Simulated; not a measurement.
# Charge state +1 of Ni_Al in Al3GaN4 (Pm)

One charge state (+1) of a substitutional impurity in Al3GaN4 (Pm), run in a cell of 96 host atoms with 1 Al taken out and 1 Ni put in.

Method: plane-wave PAW DFT, PBEsol; relaxation and single points of a defect supercell at fixed charge in a uniform background.

## 1. The starting structure

The cell holds 96 atoms: 35 Al, 12 Ga, 48 N and 1 Ni. Cell: a = 10.087 Å, b = 9.390 Å, c = 10.836 Å, α = 90.0°, β = 90.0°, γ = 90.0°. It derives from Al3GaN4 (space group Pm). Nearest the centre at fractional (0.500, 0.500, 0.417): Ni66 at 0.00 Å, N85 at 1.90 Å, N69 at 1.90 Å, N23 at 1.90 Å, N78 at 1.90 Å, Al73 at 3.10 Å, Ga68 at 3.10 Å, Ga84 at 3.10 Å. The cell carries charge +1.

Known beforehand: the electronic dielectric constant, (4.99, 4.79, 4.80), and the static one, (9.98, 8.63, 8.67), from a response run on this crystal (DFPT, PBEsol) at that run's own cell.

The cell's shortest repeat is 9.4 Å.

The total moment is held at 4 μB.

## 2. Geometry, PBEsol

Random displacements of about 0.05 Å break the site symmetry at the start, so that the relaxation can reach a distorted minimum if there is one. Forces are taken at one point at (¼, ¼, ¼). The cell holds 1 electron fewer than the neutral one, with a uniform background that keeps it neutral on the whole. The moment is locked at 4 μB to get this spin state; other moments, where tried, are runs of their own.

qp1_M4.relax/input.yaml

```yaml
crystal:
  lattice:
    - [10.08692036, 0.0, 0.00025278]
    - [0.0, 9.39015678, 0.0]
    - [-0.00644816, 0.0, 10.83601904]
  atoms:
    - { symbol: Al, position: [0.25011429, 0.16666667, 0.08366547] }
    - { symbol: Al, position: [0.00045975, 0.16666667, 0.41740262] }
    - { symbol: Al, position: [0.00054363, 0.0, 0.16584607] }
    - { symbol: Ga, position: [0.24970976, 0.0, 0.33310101] }
    - { symbol: "N", position: [0.05558729, 0.0, 0.33316331] }
    - { symbol: "N", position: [0.06122767, 0.16666667, 0.08357752] }
    - { symbol: "N", position: [0.31256195, 0.16666667, 0.42009678] }
    - { symbol: "N", position: [0.31159516, 0.0, 0.16314772] }
    - { symbol: Al, position: [0.25011429, 0.16666667, 0.58366547] }
    - { symbol: Al, position: [0.00045975, 0.16666667, 0.91740262] }
    - { symbol: Al, position: [0.00054363, 0.0, 0.66584607] }
    - { symbol: Ga, position: [0.24970976, 0.0, 0.83310101] }
    - { symbol: "N", position: [0.05558729, 0.0, 0.83316331] }
    - { symbol: "N", position: [0.06122767, 0.16666667, 0.58357752] }
    - { symbol: "N", position: [0.31256195, 0.16666667, 0.92009678] }
    - { symbol: "N", position: [0.31159516, 0.0, 0.66314772] }
    - { symbol: Al, position: [0.25011429, 0.5, 0.08366547] }
    - { symbol: Al, position: [0.00045975, 0.5, 0.41740262] }
    - { symbol: Al, position: [0.00054363, 0.33333333, 0.16584607] }
    - { symbol: Ga, position: [0.24970976, 0.33333333, 0.33310101] }
    - { symbol: "N", position: [0.05558729, 0.33333333, 0.33316331] }
    - { symbol: "N", position: [0.06122767, 0.5, 0.08357752] }
    - { symbol: "N", position: [0.31256195, 0.5, 0.42009678] }
    - { symbol: "N", position: [0.31159516, 0.33333333, 0.16314772] }
    - { symbol: Al, position: [0.25011429, 0.5, 0.58366547] }
    - { symbol: Al, position: [0.00045975, 0.5, 0.91740262] }
    - { symbol: Al, position: [0.00054363, 0.33333333, 0.66584607] }
    - { symbol: Ga, position: [0.24970976, 0.33333333, 0.83310101] }
    - { symbol: "N", position: [0.05558729, 0.33333333, 0.83316331] }
    - { symbol: "N", position: [0.06122767, 0.5, 0.58357752] }
    - { symbol: "N", position: [0.31256195, 0.5, 0.92009678] }
    - { symbol: "N", position: [0.31159516, 0.33333333, 0.66314772] }
    - { symbol: Al, position: [0.25011429, 0.83333333, 0.08366547] }
    - { symbol: Al, position: [0.00045975, 0.83333333, 0.41740262] }
    - { symbol: Al, position: [0.00054363, 0.66666667, 0.16584607] }
    - { symbol: Ga, position: [0.24970976, 0.66666667, 0.33310101] }
    - { symbol: "N", position: [0.05558729, 0.66666667, 0.33316331] }
    - { symbol: "N", position: [0.06122767, 0.83333333, 0.08357752] }
    - { symbol: "N", position: [0.31256195, 0.83333333, 0.42009678] }
    - { symbol: "N", position: [0.31159516, 0.66666667, 0.16314772] }
    - { symbol: Al, position: [0.25011429, 0.83333333, 0.58366547] }
    - { symbol: Al, position: [0.00045975, 0.83333333, 0.91740262] }
    - { symbol: Al, position: [0.00054363, 0.66666667, 0.66584607] }
    - { symbol: Ga, position: [0.24970976, 0.66666667, 0.83310101] }
    - { symbol: "N", position: [0.05558729, 0.66666667, 0.83316331] }
    - { symbol: "N", position: [0.06122767, 0.83333333, 0.58357752] }
    - { symbol: "N", position: [0.31256195, 0.83333333, 0.92009678] }
    - { symbol: "N", position: [0.31159516, 0.66666667, 0.66314772] }
    - { symbol: Al, position: [0.75011429, 0.16666667, 0.08366547] }
    - { symbol: Al, position: [0.50045975, 0.16666667, 0.41740262] }
    - { symbol: Al, position: [0.50054363, 0.0, 0.16584607] }
    - { symbol: Ga, position: [0.74970976, 0.0, 0.33310101] }
    - { symbol: "N", position: [0.55558729, 0.0, 0.33316331] }
    - { symbol: "N", position: [0.56122767, 0.16666667, 0.08357752] }
    - { symbol: "N", position: [0.81256195, 0.16666667, 0.42009678] }
    - { symbol: "N", position: [0.81159516, 0.0, 0.16314772] }
    - { symbol: Al, position: [0.75011429, 0.16666667, 0.58366547] }
    - { symbol: Al, position: [0.50045975, 0.16666667, 0.91740262] }
    - { symbol: Al, position: [0.50054363, 0.0, 0.66584607] }
    - { symbol: Ga, position: [0.74970976, 0.0, 0.83310101] }
    - { symbol: "N", position: [0.55558729, 0.0, 0.83316331] }
    - { symbol: "N", position: [0.56122767, 0.16666667, 0.58357752] }
    - { symbol: "N", position: [0.81256195, 0.16666667, 0.92009678] }
    - { symbol: "N", position: [0.81159516, 0.0, 0.66314772] }
    - { symbol: Al, position: [0.75011429, 0.5, 0.08366547] }
    - { symbol: Ni, position: [0.50045975, 0.5, 0.41740262], spin: 4.0 }
    - { symbol: Al, position: [0.50054363, 0.33333333, 0.16584607] }
    - { symbol: Ga, position: [0.74970976, 0.33333333, 0.33310101] }
    - { symbol: "N", position: [0.55558729, 0.33333333, 0.33316331] }
    - { symbol: "N", position: [0.56122767, 0.5, 0.08357752] }
    - { symbol: "N", position: [0.81256195, 0.5, 0.42009678] }
    - { symbol: "N", position: [0.81159516, 0.33333333, 0.16314772] }
    - { symbol: Al, position: [0.75011429, 0.5, 0.58366547] }
    - { symbol: Al, position: [0.50045975, 0.5, 0.91740262] }
    - { symbol: Al, position: [0.50054363, 0.33333333, 0.66584607] }
    - { symbol: Ga, position: [0.74970976, 0.33333333, 0.83310101] }
    - { symbol: "N", position: [0.55558729, 0.33333333, 0.83316331] }
    - { symbol: "N", position: [0.56122767, 0.5, 0.58357752] }
    - { symbol: "N", position: [0.81256195, 0.5, 0.92009678] }
    - { symbol: "N", position: [0.81159516, 0.33333333, 0.66314772] }
    - { symbol: Al, position: [0.75011429, 0.83333333, 0.08366547] }
    - { symbol: Al, position: [0.50045975, 0.83333333, 0.41740262] }
    - { symbol: Al, position: [0.50054363, 0.66666667, 0.16584607] }
    - { symbol: Ga, position: [0.74970976, 0.66666667, 0.33310101] }
    - { symbol: "N", position: [0.55558729, 0.66666667, 0.33316331] }
    - { symbol: "N", position: [0.56122767, 0.83333333, 0.08357752] }
    - { symbol: "N", position: [0.81256195, 0.83333333, 0.42009678] }
    - { symbol: "N", position: [0.81159516, 0.66666667, 0.16314772] }
    - { symbol: Al, position: [0.75011429, 0.83333333, 0.58366547] }
    - { symbol: Al, position: [0.50045975, 0.83333333, 0.91740262] }
    - { symbol: Al, position: [0.50054363, 0.66666667, 0.66584607] }
    - { symbol: Ga, position: [0.74970976, 0.66666667, 0.83310101] }
    - { symbol: "N", position: [0.55558729, 0.66666667, 0.83316331] }
    - { symbol: "N", position: [0.56122767, 0.83333333, 0.58357752] }
    - { symbol: "N", position: [0.81256195, 0.83333333, 0.92009678] }
    - { symbol: "N", position: [0.81159516, 0.66666667, 0.66314772] }
  host:
    repeats: [2, 3, 2]
    atoms:
      - { symbol: Al, position: [0.50022857, 0.5, 0.16733093] }
      - { symbol: Al, position: [0.00091951, 0.5, 0.83480524] }
      # ... 6 more atoms of the perfect host
total_charge: 1
basis:
  ecutwfc: 420
  xc_grid: 2
hamiltonian:
  xc: pbesol
kpoints:
  mp_grid: { grid: [1, 1, 1], shift: [0.25, 0.25, 0.25] }
magnetization:
  spin_polarized: true
  initial_magnetization: 4
  spin_locking: { lock_magnetization: hard }
scf:
  occupations: { method: fixed }
  max_iter: 80
output:
  forces: true
  charged_corrections:
    epsilon: [4.99, 4.79, 4.8]
    static_epsilon: [9.98, 8.63, 8.67]
    defect_position: [0.50046, 0.5, 0.417403]
relax:
  f_tol: 0.02
  max_steps: 80
  random_displacement: { amplitude: 0.05, seed: 3164 }
checkpoint:
  write: "../qp1_M4.relax.run"
  compress: false
  write_wavefunctions: true
  write_every: 100000
```

Command:

```console
> dft run input.yaml --threads 4 --pin off --max-ram 14131MiB --backend cpu --events-out ev --progress --plain --runs-dir out
```

Numbers of over 12 decimals in the logs are rounded to 6 here.

The log of the run:

```text
[... repeated set-up lines and file paths are left out, and long positions are rounded to six places ...]
Engine: dft, x86_64-unknown-linux-gnu
Pseudopotentials: kind: paw
Pseudopotential: Al, paw, valence charge 3, recommended cutoff 420 eV (normal), Al.paw
Pseudopotential: Ga, paw, valence charge 13, recommended cutoff 420 eV (normal), Ga.paw
Pseudopotential: N, paw, valence charge 5, recommended cutoff 420 eV (normal), N.paw
Pseudopotential: Ni, paw, valence charge 18, recommended cutoff 420 eV (normal), Ni.paw
Functional definition: PBEsol
  exchange = pbesol_x
  correlation = pbesol_c
Crystal: 96 atoms, lattice volume = 1026.364 Å³
Basis set: ecut = 420 eV, 20007 PW (Γ), exchange–correlation on 144×128×150 points (8 copies of the dense FFT grid, shifted against one another)
Bands: 357, of which v1, the nominal top of the filled ones, is band 259 counted from 1 (258 counted from 0)
Symmetry: 1 space group operations
k-points: 1
Non-local potential: Al, projectors of the file, l = 0: 2, l = 1: 2, l = 2: 1
Non-local potential: Ga, projectors of the file, l = 0: 2, l = 1: 2, l = 2: 3, l = 3: 1
Non-local potential: N, projectors of the file, l = 0: 2, l = 1: 2, l = 2: 1
Non-local potential: Ni, projectors of the file, l = 0: 3, l = 1: 2, l = 2: 3, l = 3: 1
PAW form: soft (Blöchl's): semilocal exchange-correlation on the pseudo side does not see the compensation charge
PAW frozen core: Al, regenerated for the run's functional, and the local potential with it (the file was generated under x = pbe(κ = 0.804, μ = 0.219515), c = pbe(β = 0.066725))
PAW frozen core: Ga, regenerated for the run's functional, and the local potential with it (the file was generated under x = pbe(κ = 0.804, μ = 0.219515), c = pbe(β = 0.066725))
PAW frozen core: N, regenerated for the run's functional, and the local potential with it (the file was generated under x = pbe(κ = 0.804, μ = 0.219515), c = pbe(β = 0.066725))
PAW frozen core: Ni, regenerated for the run's functional, and the local potential with it (the file was generated under x = pbe(κ = 0.804, μ = 0.219515), c = pbe(β = 0.066725))
PAW one-centre angular grid: Al, 110 points (default); XC on 64 Gauss nodes
PAW one-centre angular grid: Ga, 590 points (default); XC on 64 Gauss nodes
PAW one-centre angular grid: N, 110 points (default); XC on 64 Gauss nodes
PAW one-centre angular grid: Ni, 590 points (default); XC on 64 Gauss nodes
Initial density: superposition of atomic densities (chi_scale 0.1, normalization cell, long waves kept (reshape's long-wave potential 0.25 eV rms))
Starting moments: Σ|m| = 4 μB on 1 of 96 sites
Initial wavefunctions: pseudopotential atomic-orbital guess
Functional: x = pbesol(κ = 0.804, μ = 0.123457), c = pbesol(β = 0.046)
SCF iter   1: F=—  HF=-87423.652851 eV  |F-HF|=—  |Δ(HF+E_count)|=         —  Δρ=8.87e-2 (↑6.51e-2 ↓8.87e-2)  dr2=1.91e2  dr2_m=1.61e1  M=4.000 μB ∫|m|=4.003 μB  β_m=0.30  ethr=3.10e-3  ⟨swp⟩=5.0  Hψ=2136  notcnv=0  defer=186
preconditioner: auto → Resta (q_TF=auto, 2.434 Å⁻¹)  ε∞=3.8  [insulator: Δε(μ)=0.060 eV  Ē_g=15.613 eV  n_scr=260 (ndim 8)  ℏωp=26.2 eV  f_vac=0.000  ε∞_Penn≈3.8]
spin=Collinear: Resta preconditioning applied to the charge; magnetization (m = ρ↑ − ρ↓) channel mixes plain (no charge-response kernel on spin).
SCF iter   2: F=—  HF=-87386.019773 eV  |F-HF|=—  |Δ(HF+E_count)|=    3.76e1  Δρ=4.58e-2 (↑4.13e-2 ↓4.58e-2)  dr2=7.36e1  dr2_m=4.72e-1  M=4.000 μB ∫|m|=4.065 μB  β_m=0.36  ethr=3.10e-3  ⟨swp⟩=3.5  Hψ=1272  notcnv=0  defer=189
SCF iter   3: F=—  HF=-87378.583076 eV  |F-HF|=—  |Δ(HF+E_count)|=    7.44e0  Δρ=8.09e-2 (↑2.04e-2 ↓8.09e-2)  dr2=7.20e1  dr2_m=1.52e1  M=4.000 μB ∫|m|=4.010 μB  β_m=0.33  ethr=3.10e-3  ⟨swp⟩=4.0  Hψ=1710  notcnv=0  defer=190
SCF iter   4: F=—  HF=-87370.011519 eV  |F-HF|=—  |Δ(HF+E_count)|=    8.57e0  Δρ=2.18e-2 (↑1.39e-2 ↓2.18e-2)  dr2=5.34e0  dr2_m=1.10e0  M=4.000 μB ∫|m|=4.046 μB  β_m=0.51  ethr=3.10e-3  ⟨swp⟩=3.5  Hψ=1266  notcnv=0  defer=188
SCF iter   5: F=—  HF=-87369.223503 eV  |F-HF|=—  |Δ(HF+E_count)|=   7.88e-1  Δρ=1.34e-2 (↑6.74e-3 ↓1.34e-2)  dr2=3.59e0  dr2_m=4.51e-1  M=4.000 μB ∫|m|=4.053 μB  β_m=0.53  ethr=1.03e-3  ⟨swp⟩=2.5  Hψ=848  notcnv=0  defer=190
SCF iter   6: F=—  HF=-87369.103704 eV  |F-HF|=—  |Δ(HF+E_count)|=   1.20e-1  Δρ=1.80e-2 (↑1.68e-3 ↓1.80e-2)  dr2=2.78e0  dr2_m=7.23e-1  M=4.000 μB ∫|m|=4.108 μB  β_m=0.45  ethr=6.93e-4  ⟨swp⟩=3.0  Hψ=879  notcnv=0  defer=192
SCF iter   7: F=—  HF=-87369.018836 eV  |F-HF|=—  |Δ(HF+E_count)|=   8.49e-2  Δρ=1.18e-2 (↑1.27e-3 ↓1.18e-2)  dr2=1.36e0  dr2_m=2.97e-1  M=4.000 μB ∫|m|=4.090 μB  β_m=0.60  ethr=5.36e-4  ⟨swp⟩=1.5  Hψ=633  notcnv=0  defer=188
SCF iter   8: F=—  HF=-87368.969859 eV  |F-HF|=—  |Δ(HF+E_count)|=   4.90e-2  Δρ=4.80e-3 (↑7.07e-4 ↓4.80e-3)  dr2=2.23e-1  dr2_m=4.60e-2  M=4.000 μB ∫|m|=4.077 μB  β_m=0.61  ethr=2.63e-4  ⟨swp⟩=1.5  Hψ=531  notcnv=0  defer=187
SCF iter   9: F=—  HF=-87368.975232 eV  |F-HF|=—  |Δ(HF+E_count)|=   5.37e-3  Δρ=5.67e-3 (↑2.65e-4 ↓5.67e-3)  dr2=4.63e-1  dr2_m=7.45e-2  M=4.000 μB ∫|m|=4.067 μB  β_m=0.63  ethr=4.31e-5  ⟨swp⟩=2.0  Hψ=636  notcnv=0  defer=192
[...]
greatest PAW one-centre occupation: 1.001 electrons in one spin orbital (limit 2), on the Ni atom at site 65 (counted from 0), in its partial waves of l = 1
relax step   1: F+E_penalty+E_count = -87368.96564390 eV  Δ(F+E_penalty+E_count) = +0.000e0 eV  max|allowed force component| = 1.771e0 eV/Å  Δτ_max = 0.0000 Å  (16 SCF iters, dr2 threshold 1.00e-5 eV, accepted)
[...]
relax step   2: F+E_penalty+E_count = -87370.51682616 eV  Δ(F+E_penalty+E_count) = -1.551e0 eV  max|allowed force component| = 1.043e0 eV/Å  Δτ_max = 0.0474 Å  (9 SCF iters, dr2 threshold 1.00e-4 eV, accepted)
relax step   3: F+E_penalty+E_count = -87371.27407465 eV  Δ(F+E_penalty+E_count) = -7.572e-1 eV  max|allowed force component| = 1.020e-1 eV/Å  Δτ_max = 0.0507 Å  (8 SCF iters, dr2 threshold 6.79e-5 eV, accepted)
relax step   4: F+E_penalty+E_count = -87371.27830585 eV  Δ(F+E_penalty+E_count) = -4.231e-3 eV  max|allowed force component| = 6.214e-2 eV/Å  Δτ_max = 0.0064 Å  (8 SCF iters, dr2 threshold 6.51e-7 eV, accepted)
[...]
relax step   5: F+E_penalty+E_count = -87371.27885376 eV  Δ(F+E_penalty+E_count) = -5.479e-4 eV  max|allowed force component| = 1.208e-2 eV/Å  Δτ_max = 0.0047 Å  (8 SCF iters, accepted)
NSCF: frozen V_eff on 1 k-points
the band table was solved once a step of the walk had ended and its energy, with any forces and stress, was formed, with the checks that follow a solve (3397 applications of the Hamiltonian). They found nothing against the state; [...]
SCF converged after 8 iterations
Stability checked in part: among states of this total moment the steps that led to this state did not find it unstable. No probe was made; neither looks for a lower state of another moment (fixed_total_moment; see scf.lower_state_search)
Magnetization: 4.0000 μB (261.0000 up, 257.0000 down)
Absolute magnetization: 4.0694 μB (∫|ρ↑−ρ↓|, with the PAW one-centre terms)
Spin contamination: 0.0071 ħ² per cell (⟨S²⟩ above its minimum at these occupations)
Per-site moments (μB) at R_I (Å): [(0.000396189, 0.774934), (0.000614139, 0.781643), (3.109183707512311e-5, 0.783075), [... 93 left out ...]
Free energy (F): -87371.278854 eV
Harris-Foulkes:  -87371.278854 eV  (|F-HF|=8.10e-8)
Internal energy: -87371.278854 eV  (E = F + TS)
E sigma→0 (E₀):  -87371.278854 eV
Fermi energy:    7.816585 (↑ 7.912989, ↓ 7.675520) eV
--- Per-component energies (eV) ---
  E_band       = -197.976628
  E_kinetic    = 8901.524461
  E_local      = -43929.395879  (includes V_loc(G=0)·N_el)
  E_nonlocal   = 8329.013555
  E_hartree    = 19311.902429
  E_xc         = -5187.100231
  E_vxc        = -5535.725820  (∫ρ·V_xc dr)
  E_paw        = -46840.948840  (= ΣΔE_a)
  E_vpaw       = -6587.174895  (= ΣTr[D̂ρ^β])
  E_aug_tail   = 0.004000  (compensation charges beyond the density's cutoff)
  E_ewald      = -27968.849982
  E_core_change = 12.571632  (= ΣΔE_core)
  E_smearing   = -0.000000  (= −TS)
  E_closure    = -0.000000  (closes the sum)
  E_deformation_potential = 17.439159  (in the stress; not in F)
  Σ components = -87371.278854   (vs F -87371.278854, Δ=0.00e0)
--- Forces (eV/Å), atoms counted from 1 ---
  atom   1  Al     0.00314751     0.00574436     0.00379558
  atom   2  Al    -0.00311966     0.00390891    -0.00382432
  [... 17 atoms left out ...]
  atom  20  Ga     0.00368098    -0.00299418     0.00005712
  [... 2 atoms left out ...]
  atom  23  N      0.00572874     0.00231425    -0.00220154
  [... 1 atom left out ...]
  atom  25  Al     0.00308684    -0.00051639     0.00408586
  [... 40 atoms left out ...]
  atom  66  Ni    -0.00207836     0.00169472    -0.00056033
  [... 1 atom left out ...]
  atom  68  Ga    -0.00109718     0.00370236     0.01184858
  atom  69  N      0.00020571    -0.00028341    -0.00009465
  [... 3 atoms left out ...]
  atom  73  Al     0.00145777    -0.00359620    -0.01077458
  [... 4 atoms left out ...]
  atom  78  N     -0.00792932    -0.00071243     0.00226276
  [... 5 atoms left out ...]
  atom  84  Ga    -0.00319065    -0.00745696     0.00978094
  atom  85  N      0.00359189     0.00139403    -0.00454094
  [... 11 atoms left out ...]
  max |Σ_I F_I| component: 1.23e-4 eV/Å
--- Charged-cell corrections in eV (Makov–Payne, q = +1.000 e, ε = [9.980, 8.630, 8.670]) ---
  F (periodic)     = -87371.278854  (uncorrected; the corrections below are reported, never added to it)
  E_corr1          = +0.221687  (monopole, q²α_M/2ε̄L, of the cell on which ε is isotropic)
  F Makov-Payne    = -87371.057167  (F + E_corr1; no measured alignment; for a localised charge, not one spread in a band: unchecked)
  no potential alignment in this run, which stands beside a crystal: run the host's input off dft write-host-input, and read the two finished runs by dft place-levels (neither reads a slab, a wire or a sheet, whose cell leaves a vacuum)
--- Band table (eV) ---
  k-point 0 ↑: bands = ["-97.0429", "-57.7418", "-57.5317", "-57.2896", [... 349 left out ...] "17.5395", "17.5612", "17.5928", "17.6224"]
  k-point 0 ↓: bands = ["-94.8789", "-55.5210", "-55.4190", "-55.3043", [... 349 left out ...] "17.5718", "17.5852", "17.6344", "17.6752"]
--- Relaxed structure (5 steps of the walk, 5 accepted, 0 SCFs on fresh bases) ---
  F+E_penalty+E_count = -87371.27885376 eV   max|allowed force component| = 1.208e-2 eV/Å
  atoms:
    - { symbol: Al, position: [0.249668, 0.166570, 0.083240] }
    - { symbol: Al, position: [0.000244, 0.166816, 0.417858] }
    [... 17 atoms left out ...]
    - { symbol: Ga, position: [0.249150, 0.331758, 0.331377] }
    [... 2 atoms left out ...]
    - { symbol: N, position: [0.312194, 0.500292, 0.420096] }
    [... 1 atom left out ...]
    - { symbol: Al, position: [0.250151, 0.500684, 0.586240] }
    [... 40 atoms left out ...]
    - { symbol: Ni, position: [0.501076, 0.500281, 0.418121] }
    [... 1 atom left out ...]
    - { symbol: Ga, position: [0.751840, 0.334157, 0.333132] }
    - { symbol: N, position: [0.556209, 0.332028, 0.333079] }
    [... 3 atoms left out ...]
    - { symbol: Al, position: [0.752384, 0.500549, 0.583443] }
    [... 4 atoms left out ...]
    - { symbol: N, position: [0.562287, 0.500086, 0.585472] }
    [... 5 atoms left out ...]
    - { symbol: Ga, position: [0.751754, 0.666408, 0.333267] }
    - { symbol: N, position: [0.555385, 0.668558, 0.332699] }
    [... 11 atoms left out ...]
```

Wall time 91 s (4 threads of Intel Xeon 6975P-C (Granite Rapids), shared host); peak memory 4 GiB.

Relaxation path:

| step | energy less that of the first step (eV) | largest force component (eV/Å) |
| --- | --- | --- |
| 1 | 0.0000 | 1.7711 |
| 2 | -1.5512 | 1.0425 |
| 3 | -2.3084 | 0.1021 |
| 4 | -2.3127 | 0.0621 |
| 5 | -2.3132 | 0.0121 |

The atoms that moved most (Å, from the sites as typed, ahead of the random displacement, the mean shift of all atoms taken out):

| atom | dx | dy | dz | length |
| --- | --- | --- | --- | --- |
| Ga36 | -0.007 | 0.024 | -0.018 | 0.031 |
| Ga20 | -0.005 | -0.018 | -0.021 | 0.028 |
| Al25 | 0.001 | 0.003 | 0.026 | 0.026 |
| Al83 | -0.002 | -0.007 | -0.024 | 0.025 |
| Al73 | 0.024 | 0.002 | -0.004 | 0.024 |
| Al82 | -0.005 | 0.013 | 0.019 | 0.023 |
| Al50 | -0.005 | -0.013 | 0.019 | 0.023 |
| Ga68 | 0.022 | 0.005 | -0.001 | 0.023 |

The largest force component ends at 0.0121 eV/Å, within the tolerance of 0.02 eV/Å. The energy fell by 2.31 eV, counted from the randomly displaced start.

Neighbours of Ni66 at the end:

| atom | distance (Å) |
| --- | --- |
| N23 | 1.905 |
| N85 | 1.912 |
| N69 | 1.912 |
| N78 | 1.915 |
| Al73 | 3.103 |
| Ga84 | 3.110 |
| Ga68 | 3.112 |
| Al25 | 3.119 |
| Al75 | 3.123 |
| Al91 | 3.124 |
| Ga20 | 3.137 |
| Ga36 | 3.142 |
| Al50 | 3.143 |
| Al82 | 3.144 |
| N71 | 3.153 |
| Al67 | 3.162 |

(Part 1 of 2 ends here.)

[Logs are printed without paths, hosts, clocks, repeated set-up lines and the standing remarks that a program may print on its own settings, such as how far it seeks lower states.]

[Hosts, paths, dates, database ids (printed as entryN), source tags and the programs' standing remarks are cut or masked in the printed files.]

[A defect's name tells the site on which it was built; relaxed atoms can leave that site.]

[For some hosts the program warned that the k-mesh of the response run may be too coarse for force constants and the static dielectric constant; such warnings are not shown here.]
